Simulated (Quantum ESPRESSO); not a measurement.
# Calculated records

LiTi2O4 (Fd-3m): the O K absorption edge. Symmetry: Fd-3m, No. 227, cubic system. The conventional cell has a = 8.391 Å, b = 8.391 Å, c = 8.391 Å, α = 90.00°, β = 90.00°, γ = 90.00°. Nearest to Ti lie 6 O at 1.98 Å. Nearest to O lie 3 Ti at 1.98 Å and 1 Li at 2.03 Å. Li has 4 O at 2.03 Å nearest. Farther neighbours and most contacts between anions are not listed. The calculation used X-ray absorption near-edge structure, plane-wave PAW PBEsol, one-electron final states by a Lanczos continued fraction (and 2 further levels or steps) in Quantum ESPRESSO 7.5, with absorber element O, edge K, core hole XCH, operator dipole, 6×6×6 k-mesh, broadening Lorentzian half width 0.4 eV, core width tabulated 0.1559 eV, cutoff 52 Ry, hole distance 5.933 Å in one of its runs. The absorber and edge are O K, atom 5 of the ground-state input (counted from 1) and the surroundings are 3 Ti at 1.98 Å and 1 Li at 2.03 Å (distorted tetrahedral, site symmetry 3m). The highest intensity below 16 eV is 3.3 eV above the zero, height 2.17 and the photon energy of the zero, with the added terms is 528.1 eV (raw 537.0 eV; PBEsol puts this hole about 2 eV below PBE, itself good to a few eV). The O K edge of atom 5, with 3 Ti at 1.98 Å and 1 Li at 2.03 Å (distorted tetrahedral, site symmetry 3m), has its highest intensity of the first 16 eV at 3.3 eV above the zero, near 531 eV in photon energy (PBEsol puts this hole about 2 eV below PBE, itself good to a few eV), 2.2 times the mean level of the first 20 eV (Lorentzian half width 0.4 eV). With each curve scaled to its own mean, the area from −2 to 6 eV with the hole is 7.2 against 7.0, and the centre of weight from −1 to 20 eV moves by -0.3 eV (first and strongest maxima below 20 eV: 0.9 eV (1.66), 3.8 eV (2.36) and 6.7 eV (1.56) without the hole, 0.5 eV (1.39), 3.3 eV (2.17), 6.0 eV (1.54) and 10.0 eV (1.73) with it); the shape changes all the same, by 37 % r.m.s. The unit cell's mesh shows no gap over 0.35 eV. That is right for a metallic compound; for a small-gap or correlated insulator it would be the fault of the functional or of the assumed magnetic order, and the hole would be screened too well. The holes are only 5.9 Å apart, so the shape is probably not converged with cell size; no larger cell was run here. The structure is a published determination, not relaxed.

Wall times in the study that this comes from, which may hold more runs than are used here (PBEsol, LiTi2O4, 14 atoms), on shared hosts:

| program | run | k-mesh | cutoff | core hole | hardware | wall time |
| --- | --- | --- | --- | --- | --- | --- |
| Quantum ESPRESSO's pw.x | SCF | 6×6×6 | 52 Ry | – | 4 MPI ranks of Intel Xeon 6975P-C (Granite Rapids) | 1.9 min |
| Quantum ESPRESSO's xspectra.x | absorption spectrum | 6×6×6 | 52 Ry | – | 4 MPI ranks of Intel Xeon 6975P-C (Granite Rapids) | 2.2 min |
| Quantum ESPRESSO's xspectra.x | a stored spectrum broadened anew | 6×6×6 | 52 Ry | – | 1 thread of Intel Xeon 6975P-C (Granite Rapids) | 2.9 s |
| Quantum ESPRESSO's pw.x | SCF | 5×5×5 | 52 Ry | – | 4 MPI ranks of Intel Xeon 6975P-C (Granite Rapids) | 91 s |
| Quantum ESPRESSO's ld1.x | pseudopotential | – | – | XCH | 1 thread of Intel Xeon 6975P-C (Granite Rapids) | 0.82 s |
| Quantum ESPRESSO's pw.x | SCF | 5×5×5 | 52 Ry | XCH | 4 MPI ranks of Intel Xeon 6975P-C (Granite Rapids) | 82 s |
| Quantum ESPRESSO's xspectra.x | absorption spectrum | 6×6×6 | 52 Ry | XCH | 4 MPI ranks of Intel Xeon 6975P-C (Granite Rapids) | 1.9 min |
| Quantum ESPRESSO's xspectra.x | a stored spectrum broadened anew | 6×6×6 | 52 Ry | XCH | 1 thread of Intel Xeon 6975P-C (Granite Rapids) | 2.9 s |
| Quantum ESPRESSO's xspectra.x | absorption spectrum (altered settings) | 3×3×3 | 52 Ry | XCH | 4 MPI ranks of Intel Xeon 6975P-C (Granite Rapids) | 42 s |
| Quantum ESPRESSO's pw.x | SCF (altered settings) | 1×1×1 | 52 Ry | – | 4 MPI ranks of Intel Xeon 6975P-C (Granite Rapids) | 25 s |
| Quantum ESPRESSO's pw.x | SCF (altered settings) | 1×1×1 | 52 Ry | XCH | 4 MPI ranks of Intel Xeon 6975P-C (Granite Rapids) | 20 s |
| Quantum ESPRESSO's xspectra.x | absorption spectrum (altered settings) | 4×4×4 | 52 Ry | XCH | 4 MPI ranks of Intel Xeon 6975P-C (Granite Rapids) | 37 s |

Each time is that of one step. Some steps read the files of earlier runs, which need not all be listed here.

[Hosts, paths, dates, database ids (printed as entryN), source tags and the programs' standing remarks are cut or masked in the printed files.]

[Lists of maxima count a maximum above −3 eV only where it reaches 4 % of the highest in the window and stands out from its surroundings by 2 % of it (1.5 % where it reaches 55 %); shoulders and weaker maxima are passed over, and of the rest the first, up to two pre-edge ones and the few strongest are named.]
